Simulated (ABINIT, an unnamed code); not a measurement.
Two runs on CaC2 (Pnnm).

It takes space group Pnnm (No. 58, orthorhombic). The conventional cell has a = 4.407 Å, b = 5.904 Å, c = 3.897 Å, α = 90.00°, β = 90.00°, γ = 90.00°. Nearest to Ca lie 6 C at 2.62 Å. C has 1 C at 1.26 Å and 3 Ca at 2.62 Å nearest. Farther neighbours are not listed.

```cif
data_structure
_symmetry_space_group_name_H-M 'P 1'
_symmetry_Int_Tables_number 1
_cell_length_a 4.4072
_cell_length_b 5.9043
_cell_length_c 3.8973
_cell_angle_alpha 90.000
_cell_angle_beta 90.000
_cell_angle_gamma 90.000
_cell_volume 101.42
loop_
_atom_site_label
_atom_site_type_symbol
_atom_site_fract_x
_atom_site_fract_y
_atom_site_fract_z
_atom_site_occupancy
Ca1 Ca 0.00000 0.00000 0.00000 1
Ca2 Ca 0.50000 0.50000 0.50000 1
C3 C 0.88666 0.56447 0.00000 1
C4 C 0.61334 0.06447 0.50000 1
C5 C 0.38666 0.93553 0.50000 1
C6 C 0.11334 0.43553 0.00000 1
```

The cell and positions are those that the Materials Project relaxed with its own functionals (PBE, PBE+U or r2SCAN), kept fixed.

The first (ABINIT, G0W0 on PBEsol, norm-conserving files, 4×2×4 mesh, 111 bands, screening to 141.5 eV, Godby-Needs plasmon pole) moved the gap on the mesh from 2.78 eV to 4.84 eV.

Question: What gap does the second give (unnamed code, G0W0 on PBEsol, norm-conserving files, 4×2×4 mesh, 111 bands, screening to 141.5 eV, Godby-Needs plasmon pole)?

4.80 eV, that is −0.04 eV from the first. The unnamed code solves the quasiparticle equation, where the first program linearises it; linearised, the unnamed code gives 4.809 eV. The starting gaps are 2.775 eV and 2.773 eV, so the corrections differ by −0.039 eV. No run here separates the causes.

In the G0W0 run levels were corrected at 2 k points alone, so a gap called «on the mesh» is the least over those, and an edge elsewhere would be missed.

The 4×2×4 mesh is coarse for this cell (its supercell is 12 Å along the shortest edge). The RPA ε∞ on it, from the PBEsol start, is 3.29, 3.72 and 3.99; such meshes misread the long-range screening, most where the gap is narrow.

Measured cost of this study's runs, whether or not they are used above (PBEsol, CaC2, 6 atoms), on shared hosts:

| program | run | k-mesh | cutoff | bands | empty bands | screening cutoff | frequencies | hardware | wall time |
| --- | --- | --- | --- | --- | --- | --- | --- | --- | --- |
| unnamed code | G0W0 | 4×2×4 | 1006.8 eV | – | 93 | 141.5 eV | plasmon pole | 8 threads of Intel Xeon Platinum 8375C at 2.90GHz (Ice Lake) | 20 s |

Each time is that of one step. Some steps read the files of earlier runs, which need not all be listed here.

[Paths, hosts, dates, memory and timing lines, banners, echoed tables and standing remarks are left out of the program output.]

[Logs are printed without paths, hosts, clocks, repeated set-up lines and the standing remarks that a program may print on its own settings, such as how far it seeks lower states.]

[Runs of the session that timed out or met a known fault of the program may be left out.]

[Hosts, paths, dates, database ids (printed as entryN), source tags and the programs' standing remarks are cut or masked in the printed files.]

[G0W0 gaps are taken among the corrected bands and points alone; a level outside them can change the order at an edge.]

[Where the unnamed code stands beside ABINIT at settings called matched, ABINIT's density can come from a denser mesh and the files from another edition; pairs whose starting gaps differed by over 0.03 eV were left out, so agreement reads better than it is.]
